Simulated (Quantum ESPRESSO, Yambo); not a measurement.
# A GW run on CdSe (F-43m) in Yambo, with inputs changed

A base run on CdSe (F-43m), then changed inputs.

Program: Yambo 5.3.0. Level of theory: PBE and many-body steps on it, plane waves. Results are calculated unless marked as measured.

**1. Starting point**

It takes space group F-43m (No. 216, cubic). The conventional cell has a = 6.050 Å, b = 6.050 Å, c = 6.050 Å, α = 90.00°, β = 90.00°, γ = 90.00°. Cd has 4 Se at 2.62 Å nearest. Se has 4 Cd at 2.62 Å nearest. Farther neighbours and most contacts between anions are not listed.

Coordinates:

```cif
data_structure
_symmetry_space_group_name_H-M 'P 1'
_symmetry_Int_Tables_number 1
_cell_length_a 4.2780
_cell_length_b 4.2780
_cell_length_c 4.2780
_cell_angle_alpha 60.000
_cell_angle_beta 60.000
_cell_angle_gamma 60.000
_cell_volume 55.36
loop_
_atom_site_label
_atom_site_type_symbol
_atom_site_fract_x
_atom_site_fract_y
_atom_site_fract_z
_atom_site_occupancy
Cd1 Cd 0.00000 0.00000 0.00000 1
Se2 Se 0.75000 0.75000 0.75000 1
```

The lattice is a measured one from papers, the positions are the Materials Project's; both are kept fixed.

**2. Base**

This step: Yambo 5.3.0; G0W0 on PBE, plane waves, norm-conserving pseudopotentials.

G0W0 replaces the xc potential by the self-energy, built once from these orbitals. Only a window of levels is corrected, while the sums run over the empty bands that the input names.

gw2.in

```
HF_and_locXC
gw0
dyson
ppa
em1d
rim_cut
RandQpts= 1000000
RandGvec= 1 RL
EXXRLvcs= 104 Ry
VXCRLvcs= 416 Ry
Chimod= "HARTREE"
% BndsRnXp
 1 | 167 |
%
NGsBlkXp= 15.5 Ry
% LongDrXp
 1 | 1 | 1 |
%
% GbndRnge
 1 | 167 |
%
DysSolver= "n"
ExtendOut
PPAPntXp= 27.21138 eV
% QPkrange
 1 | 1 | 21 | 24 |
%
```

The run is started by

```
OMP_NUM_THREADS=1 mpirun -n 4 yambo -F gw2.in -J gw2 -C gw2 > gw2.log
```

Log:

```text
 Yambo, version 5.3.0

 [02] CORE Variables Setup
 =========================

  [... cell, symmetries and grids as in the set-up ...]

  [02.05] Energies & Occupations
  ==============================

  [X] === General ===
  [X] Electronic Temperature                        :  0.000000  0.000000 [eV K]
  [X] Bosonic    Temperature                        :  0.000000  0.000000 [eV K]
  [X] Finite Temperature mode                       : no
  [X] El. density                                   :  0.79478E+24 [cm-3]
  [X] Fermi Level                                   :  8.337628 [eV]

  [X] === Gaps and Widths ===
  [X] Conduction Band Min                           :  0.642755 [eV]
  [X] Valence Band Max                              :  0.000000 [eV]
  [X] Filled Bands                                  :  22
  [X] Empty Bands                                   :    23   377
  [X] Direct Gap                                    :  0.642755 [eV]
  [X] Direct Gap localized at k                     :  1
  [X] Indirect Gap                                  :  0.642755 [eV]
  [X] Indirect Gap between kpts                     :  1  1
  [X] Last valence band width                       :  2.274404 [eV]
  [X] 1st conduction band width                     :  4.462916 [eV]

 [03] Transferred momenta grid and indexing
 ==========================================

 IBZ Q-points                                      :   8
 BZ  Q-points                                      :   64

 K/Q-points units:
 rlu = crystal or reduced units; cc = cartesian coordinates; iku = interal k-units

 Q [1]          [rlu]:  0.000000  0.000000  0.000000
 Q [2]          [rlu]: -0.89146E-17 -0.89146E-17  0.25000
 Q [3]          [rlu]:  0.17829E-16  0.17829E-16 -0.50000
 Q [4]          [rlu]:  0.77583E-17  0.25000      0.25000
 Q [5]          [rlu]:  0.88264E-17  0.25000      0.50000
 Q [6]          [rlu]:  0.17829E-16  0.25000     -0.25000
 Q [7]          [rlu]: -0.15517E-16 -0.50000     -0.50000
 Q [8]          [rlu]:  0.250000 -0.500000 -0.250000

 [04] Coloumb potential Random Integration (RIM)
 ===============================================

  [04.01] RIM initialization
  ==========================

  * Diagonal components only detected *

  8 x (sBL volume)        :  0.082994 [a.u.]
  sBZ random points       :  1000000
  Points outside the sBZ  :   7999624
  RL volume               :  0.663952 [a.u.]
  Integrated volume       :  0.663983 [a.u.]

  [04.02] RIM integrals
  =====================

  Gamma point sphere radius             :  0.079122 [a.u.]
  Points outside the sphere             :   799635
  [Int_sBZ(q=0) 1/q^2]*(Vol_sBZ)^(-1/3) =:  7.763403
                                 should be <:  7.795600

  Summary of Coulomb integrals for non-metallic bands |Q|[au] RIM/Bare

  Q [1] 0.100000E-4 0.995870 * Q [2] 0.237972 1.064105
  Q [4] 0.274787 1.063960 * Q [6] 0.388607 1.026025
  Q [5] 0.455682 1.019091 * Q [3] 0.475944 1.016476
  Q [7] 0.549573 1.013019 * Q [8] 0.614442 1.009952

 [05] Dipoles
 ============

  [05.01] Setup: observables and procedures
  =========================================

 [06] Dynamic Dielectric Matrix (PPA)
 ====================================

 [WR./gw2//ndb.pp]---------------------------------------------------------------
  Brillouin Zone Q/K grids (IBZ/BZ)                :    8   64    8   64
  RL vectors                                       :   7799 [WF]
  Coulomb cutoff potential                         : none
  Electronic Temperature                           :  0.000000 [K]
  Bosonic    Temperature                           :  0.000000 [K]
  PPA    diel. fun.  energies                      : Perdew, Burke & Ernzerhof(X)+Perdew, Burke & Ernzerhof(C)
  wavefunctions                                    : Perdew, Burke & Ernzerhof(X)+Perdew, Burke & Ernzerhof(C)
  Global Gauge                                     : length
  X matrix size                                    :   459
  X band range                                     :    1  167
  X e/h energy range                               : -1.000000 -1.000000 [eV]
  X Time ordering                                  : R
  X Hxc Kernel                                     : HARTREE
  X Drude frequency                                :  0.000000  0.000000
  X poles                                          :  100.0000 [o/o]
  RL vectors in the sum                            :   7799
  [r,Vnl] included                                 : yes
  Field direction                                  :  0.577350E-5  0.577350E-5  0.577350E-5
  BZ energy Double Grid                            : no
  BZ energy DbGd points                            : 0
  BZ Q point size factor                           : -1.000000
  X Optical Averaged directions                    : none

 [07] Local Exchange-Correlation + Non-Local Fock
 ================================================

 [VXC] Plane waves :   53497
 [EXS] Plane waves :   6855

 QP @ state[ 1 ] K range:  1  1
 QP @ state[ 1 ] b range:  21  24

 [xc] Functional : Perdew, Burke & Ernzerhof(X)+Perdew, Burke & Ernzerhof(C)
 [xc] LIBXC used to calculate xc functional
  PP Number of Atomic Species                      :  2
  NLCC RL compoments                               :   53497
  PP Number of Atomic Species                      :  2
  NLCC RL compoments                               :   53497

 [xc] E_xc :  -40.58500 [Ha]
      E_xc :  -81.17000 [Ry]

  Local XC kind (lXC) : Perdew, Burke & Ernzerhof(X)+Perdew, Burke & Ernzerhof(C)
  Non-Local XC kind (nlXC) : Hartree-Fock

  Corrections @ K [1] :  [eV]
 <21|nlXC|21> = -18.56249  0.63260E-17 <21|lXC|21> = -16.08531  0.000000
 <22|nlXC|22> = -18.56249 -0.13829E-16 <22|lXC|22> = -16.08531  0.000000
 <23|nlXC|23> = -8.137804  0.35671E-17 <23|lXC|23> = -11.74024  0.000000
 <24|nlXC|24> = -5.919469 -0.17642E-18 <24|lXC|24> = -10.49393  0.000000

 [08] Dyson equation: Newton solver
 ==================================

  [08.01] G0W0 (W PPA)
  ====================

  [  GW  ] Bands range     :    1  167
  [GW/PPA] G damping       :  0.100000 [eV]

  QP @ state[ 1 ] K range:  1  1
  QP @ state[ 1 ] b range:  21  24

   Sc/G bands                                       :    1  167
   Sc/G damping                                     :  0.100000 ev
   Sc bands terminator                              : no
   Sx RL components                                 :   6855

   QP @ state[ 1 ] K range                          :  1  1
   QP @ state[ 1 ] b range                          :  21  24
   GF energies kind                                 : Perdew, Burke & Ernzerhof(X)+Perdew, Burke & Ernzerhof(C)
   GF WF`s kind                                     : Perdew, Burke & Ernzerhof(X)+Perdew, Burke & Ernzerhof(C)
   Xs energies kind                                 : Perdew, Burke & Ernzerhof(X)+Perdew, Burke & Ernzerhof(C)
   Xs WF`s kind                                     : Perdew, Burke & Ernzerhof(X)+Perdew, Burke & Ernzerhof(C)

 [11] Game Over & Game summary
```

Wall time 7.9 min (4 MPI ranks of Intel Xeon 6975P-C (Granite Rapids), shared host); peak memory 2.4 GiB.

This step gave:

```yaml
g0w0_gap_on_the_points_computed: 1.306 eV
starting_gap_on_the_mesh: 0.6428 eV
k_of_the_valence_top: 0, 0, 0
k_of_the_conduction_bottom: 0, 0, 0
least_direct_g0w0_gap_on_the_computed_points: 1.306 eV
z_at_the_valence_top: 0.7938
z_at_the_conduction_bottom: 0.8145
```

The gap on the mesh goes from 0.64 eV to 1.31 eV, a correction of +0.66 eV.

**3. Exchange cutoff**

gw7.in

```
HF_and_locXC
gw0
dyson
ppa
em1d
rim_cut
RandQpts= 1000000
RandGvec= 1 RL
EXXRLvcs= 208 Ry
VXCRLvcs= 416 Ry
Chimod= "HARTREE"
% BndsRnXp
 1 | 167 |
%
NGsBlkXp= 15.5 Ry
% LongDrXp
 1 | 1 | 1 |
%
% GbndRnge
 1 | 167 |
%
DysSolver= "n"
ExtendOut
PPAPntXp= 27.21138 eV
% QPkrange
 1 | 1 | 21 | 24 |
%
```

The run is started by

```
OMP_NUM_THREADS=1 mpirun -n 4 yambo -F gw7.in -J gw7,gw2_W -C gw7 > gw7.log
```

Log:

```text
 Yambo, version 5.3.0

 [02] CORE Variables Setup
 =========================

  [... cell, symmetries and grids as in the set-up ...]

  [02.05] Energies & Occupations
  ==============================

  [X] === General ===
  [X] Electronic Temperature                        :  0.000000  0.000000 [eV K]
  [X] Bosonic    Temperature                        :  0.000000  0.000000 [eV K]
  [X] Finite Temperature mode                       : no
  [X] El. density                                   :  0.79478E+24 [cm-3]
  [X] Fermi Level                                   :  8.337628 [eV]

  [X] === Gaps and Widths ===
  [X] Conduction Band Min                           :  0.642755 [eV]
  [X] Valence Band Max                              :  0.000000 [eV]
  [X] Filled Bands                                  :  22
  [X] Empty Bands                                   :    23   377
  [X] Direct Gap                                    :  0.642755 [eV]
  [X] Direct Gap localized at k                     :  1
  [X] Indirect Gap                                  :  0.642755 [eV]
  [X] Indirect Gap between kpts                     :  1  1
  [X] Last valence band width                       :  2.274404 [eV]
  [X] 1st conduction band width                     :  4.462916 [eV]

 [03] Transferred momenta grid and indexing
 ==========================================

 IBZ Q-points                                      :   8
 BZ  Q-points                                      :   64

 K/Q-points units:
 rlu = crystal or reduced units; cc = cartesian coordinates; iku = interal k-units

 Q [1]          [rlu]:  0.000000  0.000000  0.000000
 Q [2]          [rlu]: -0.89146E-17 -0.89146E-17  0.25000
 Q [3]          [rlu]:  0.17829E-16  0.17829E-16 -0.50000
[...]
Q [7]          [rlu]: -0.15517E-16 -0.50000     -0.50000
 Q [8]          [rlu]:  0.250000 -0.500000 -0.250000

 [04] Coloumb potential Random Integration (RIM)
 ===============================================

 Summary of Coulomb integrals for non-metallic bands |Q|[au] RIM/Bare

 Q [1] 0.100000E-4 0.995870 * Q [2] 0.237972 1.064105
 Q [4] 0.274787 1.063960 * Q [6] 0.388607 1.026025
 Q [5] 0.455682 1.019091 * Q [3] 0.475944 1.016476
 Q [7] 0.549573 1.013019 * Q [8] 0.614442 1.009952

 [05] Dipoles
 ============

  [05.01] Setup: observables and procedures
  =========================================

 [06] Dynamic Dielectric Matrix (PPA)
 ====================================

   Sc/G bands                                       :    1  167
   Sc/G damping                                     :  0.100000 ev
   Sc bands terminator                              : no
   Sx RL components                                 :  19027

   QP @ state[ 1 ] K range                          :  1  1
   QP @ state[ 1 ] b range                          :  21  24
   GF energies kind                                 : Perdew, Burke & Ernzerhof(X)+Perdew, Burke & Ernzerhof(C)
   GF WF`s kind                                     : Perdew, Burke & Ernzerhof(X)+Perdew, Burke & Ernzerhof(C)
   Xs energies kind                                 : Perdew, Burke & Ernzerhof(X)+Perdew, Burke & Ernzerhof(C)
   Xs WF`s kind                                     : Perdew, Burke & Ernzerhof(X)+Perdew, Burke & Ernzerhof(C)

 [11] Game Over & Game summary
```

Run time: 96 s. Hardware: 4 MPI ranks; peak memory 2.4 GiB; 6 min of CPU time.

This step gave:

| Property | Result |
| --- | --- |
| G0W0 gap on the points computed | 1.321 eV |
| starting gap on the mesh | 0.6428 eV |
| k of the valence top | 0, 0, 0 |
| k of the conduction bottom | 0, 0, 0 |
| least direct G0W0 gap on the computed points | 1.321 eV |
| Z at the valence top | 0.7938 |
| Z at the conduction bottom | 0.8145 |

**4. Cutoff typed in the wrong unit**

gw8.in

```
HF_and_locXC
gw0
dyson
ppa
em1d
rim_cut
RandQpts= 1000000
RandGvec= 1 RL
EXXRLvcs= 104 Ry
VXCRLvcs= 416 Ry
Chimod= "HARTREE"
% BndsRnXp
 1 | 167 |
%
NGsBlkXp= 15.5 mRy
% LongDrXp
 1 | 1 | 1 |
%
% GbndRnge
 1 | 167 |
%
DysSolver= "n"
ExtendOut
PPAPntXp= 27.21138 eV
% QPkrange
 1 | 1 | 21 | 24 |
%
```

The run is started by

```
OMP_NUM_THREADS=1 mpirun -n 4 yambo -F gw8.in -J gw8 -C gw8 > gw8.log
```

Log:

```text
 Yambo, version 5.3.0

 [02] CORE Variables Setup
 =========================

  [... cell, symmetries and grids as in the set-up ...]

  [02.05] Energies & Occupations
  ==============================

  [X] === General ===
  [X] Electronic Temperature                        :  0.000000  0.000000 [eV K]
  [X] Bosonic    Temperature                        :  0.000000  0.000000 [eV K]
  [X] Finite Temperature mode                       : no
  [X] El. density                                   :  0.79478E+24 [cm-3]
  [X] Fermi Level                                   :  8.337628 [eV]

  [X] === Gaps and Widths ===
  [X] Conduction Band Min                           :  0.642755 [eV]
  [X] Valence Band Max                              :  0.000000 [eV]
  [X] Filled Bands                                  :  22
  [X] Empty Bands                                   :    23   377
  [X] Direct Gap                                    :  0.642755 [eV]
  [X] Direct Gap localized at k                     :  1
  [X] Indirect Gap                                  :  0.642755 [eV]
  [X] Indirect Gap between kpts                     :  1  1
  [X] Last valence band width                       :  2.274404 [eV]
  [X] 1st conduction band width                     :  4.462916 [eV]

 [03] Transferred momenta grid and indexing
 ==========================================

 IBZ Q-points                                      :   8
 BZ  Q-points                                      :   64

 K/Q-points units:
 rlu = crystal or reduced units; cc = cartesian coordinates; iku = interal k-units

 Q [1]          [rlu]:  0.000000  0.000000  0.000000
 Q [2]          [rlu]: -0.89146E-17 -0.89146E-17  0.25000
 Q [3]          [rlu]:  0.17829E-16  0.17829E-16 -0.50000
[...]
================================================

 [VXC] Plane waves :   53497
 [EXS] Plane waves :   6855

 QP @ state[ 1 ] K range:  1  1
 QP @ state[ 1 ] b range:  21  24

 [xc] Functional : Perdew, Burke & Ernzerhof(X)+Perdew, Burke & Ernzerhof(C)
 [xc] LIBXC used to calculate xc functional
  PP Number of Atomic Species                      :  2
  NLCC RL compoments                               :   53497
  PP Number of Atomic Species                      :  2
  NLCC RL compoments                               :   53497

 [xc] E_xc :  -40.58500 [Ha]
      E_xc :  -81.17000 [Ry]

  Local XC kind (lXC) : Perdew, Burke & Ernzerhof(X)+Perdew, Burke & Ernzerhof(C)
  Non-Local XC kind (nlXC) : Hartree-Fock

  Corrections @ K [1] :  [eV]
 <21|nlXC|21> = -18.56249  0.63260E-17 <21|lXC|21> = -16.08531  0.000000
 <22|nlXC|22> = -18.56249 -0.13829E-16 <22|lXC|22> = -16.08531  0.000000
 <23|nlXC|23> = -8.137804  0.35671E-17 <23|lXC|23> = -11.74024  0.000000
 <24|nlXC|24> = -5.919469 -0.17642E-18 <24|lXC|24> = -10.49393  0.000000

 [08] Dyson equation: Newton solver
 ==================================

  [08.01] G0W0 (W PPA)
  ====================

  [  GW  ] Bands range     :    1  167
  [GW/PPA] G damping       :  0.100000 [eV]

  QP @ state[ 1 ] K range:  1  1
  QP @ state[ 1 ] b range:  21  24

   Sc/G bands                                       :    1  167
   Sc/G damping                                     :  0.100000 ev
   Sc bands terminator                              : no
   Sx RL components                                 :   6855

   QP @ state[ 1 ] K range                          :  1  1
   QP @ state[ 1 ] b range                          :  21  24
   GF energies kind                                 : Perdew, Burke & Ernzerhof(X)+Perdew, Burke & Ernzerhof(C)
   GF WF`s kind                                     : Perdew, Burke & Ernzerhof(X)+Perdew, Burke & Ernzerhof(C)
   Xs energies kind                                 : Perdew, Burke & Ernzerhof(X)+Perdew, Burke & Ernzerhof(C)
   Xs WF`s kind                                     : Perdew, Burke & Ernzerhof(X)+Perdew, Burke & Ernzerhof(C)

 [11] Game Over & Game summary
```

Run time: 2.4 min. Hardware: 4 MPI ranks; peak memory 2.4 GiB; 8.5 min of CPU time.

The run ended normally, though the input holds a fault or crude settings.

The fault put into this input: cutoff typed in the wrong unit. It printed a gap of 1.36 eV, an artefact of the input.

**5. Side by side**

Times are wall times on 4 MPI ranks of Intel Xeon 6975P-C (Granite Rapids), shared host, good to a factor of about two.

```tsv
run	mesh	bands	screening cutoff (eV)	DFT gap (eV)	gap on the mesh (eV)	direct (eV)	time
base	4×4×4	167	210.9	0.643	1.306	1.306	7.9 min
exchange cutoff	4×4×4	167	210.9	0.643	1.321	1.321	96 s
```

**6. Outcome**

* base: 1.306 eV
* exchange cutoff: 1.321 eV
* known limits: not at the basis limit; no spin-orbit coupling; coarse k mesh

**Reading.** Exchange cutoff: +0.014 eV against base (keys changed: EXXRLvcs). Bands and cutoff are finite, so the gap is not at the basis limit. The miss can reach some tenths of an eV and take either sign; the mesh is an error of its own. In the G0W0 runs levels were corrected at 1 k point alone, so a gap called «on the mesh» is the least over those, and an edge elsewhere would be missed. The 4×4×4 mesh is coarse for this cell, which bears on the long-range parts of exchange and screening. The many-body steps are scalar-relativistic: spin-orbit coupling is not in them.

[Paths, hosts, dates, memory and timing lines, banners, echoed tables and standing remarks are left out of the program output.]

[Logs are printed without paths, hosts, clocks, repeated set-up lines and the standing remarks that a program may print on its own settings, such as how far it seeks lower states.]

[Runs of the session that timed out or met a known fault of the program may be left out.]

[Hosts, paths, dates, database ids (printed as entryN), source tags and the programs' standing remarks are cut or masked in the printed files.]

[This study's Quantum ESPRESSO runs used version 7.5.]
